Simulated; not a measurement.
## ZnO (zincite, P6_3mc): mode 6 B1 against carriers, fitted and tested on a withheld row

System: ZnO (zincite, P6_3mc), 2 O and 2 Zn in the cell. Cell as run: a = 3.187, b = 3.187, c = 5.152 Å, angles 90.0, 90.0, 120.0°, 4 atoms. From the study “Free carriers and the phonons of ZnO (zincite, P6_3mc)”.

Method: DFT LDA, scalar-relativistic, plane waves, PAW; PAW set soft_1. Settings shared by all rows: cutoff 420 eV. At 2 and 10 × 10²⁰ cm⁻³ the coarser mesh moves the optical modes by up to 0.01 cm⁻¹, a measure of the error left by the mesh there. The response is adiabatic: the carriers follow the ions at once. Where they cannot, as for a zone-centre mode faster than their scattering, measured shifts differ, and line shapes are not given here. The background stands for dopants without their size, scattering or local bonds, and the cell is that of the neutral crystal, although carriers also change the volume at rest, which would shift the modes as well. Spin-orbit coupling, which splits the valence bands that hold the holes, is left out.

Electrons count positive and holes negative; without the LO-TO term; modes are tracked from the neutral crystal by their patterns, and those within 0.3 cm⁻¹ of each other stand once; the cell of the neutral crystal is kept and the atoms are relaxed where symmetry leaves them free; all runs use 26×26×15 k points and Fermi-Dirac smearing of 0.03 eV.

Results; the value marked ? is withheld:

```
carriers (10²⁰ cm⁻³)  mode 6 B1 (cm⁻¹)
                 -15            258.94
                 -10            259.42
                  -6                 ?
                  -4            260.21
                  -2            260.58
                  -1            260.73
                   0            260.89
```

Q: Fit the rows given and predict the mode 6 B1 at carriers = -6 10²⁰ cm⁻³.

**Law.** No simple law fixes the shift; it is smooth in the density once the band edge is well sampled, so an empirical parabola is fitted to the doped rows. In symbols, ω = c0 + c1 x + c2 x², x in 10²⁰ cm⁻³, with mode 6 B1 in cm⁻¹.

**Fit.** Least squares on 5 rows gives c0 = 260.922, c1 = 0.18884 and c2 = 0.0037887.

```
carriers (10²⁰ cm⁻³)  computed      fit  computed − fit
                 -15    258.94  258.942          -0.002
                 -10    259.42  259.412           0.008
                  -4    260.21  260.227          -0.017
                  -2    260.58  260.559           0.021
                  -1    260.73  260.737          -0.007
```

At x = -4 the slope c1 + 2 c2 x is 0.159 cm⁻¹ for each 10²⁰ cm⁻³.

**Prediction.** At carriers = -6 10²⁰ cm⁻³ the law predicts 259.925 cm⁻¹. The computed value is 259.91 cm⁻¹, 0.015 below the prediction (under 0.1 % of it). The row lies between fitted rows, so this is an interpolation. The miss is about equal to the rms residual of the fit, 0.013.

Wall times in the study that this comes from, which may hold more runs than are used here (LDA, ZnO, 4 atoms, cutoff 420 eV), all on 4 threads of Arm Neoverse V1, shared host:

| run | charge | k-mesh | runs | wall time |
| --- | --- | --- | --- | --- |
| cell relaxation | 0 | 9×9×6 | 2 | 4.2 to 14 s each |
| relaxation of atoms | 0 to +0.068002 | 26×26×15 | 7 | 33 to 49 s each |
| DFPT phonons | 0 to +0.068002 | 21×21×12 to 26×26×15 | 9 | 4 to 8.4 min each |

[Logs are printed without paths, hosts, clocks, repeated set-up lines and the standing remarks that a program may print on its own settings, such as how far it seeks lower states.]

[Hosts, paths, dates, database ids (printed as entryN), source tags and the programs' standing remarks are cut or masked in the printed files.]
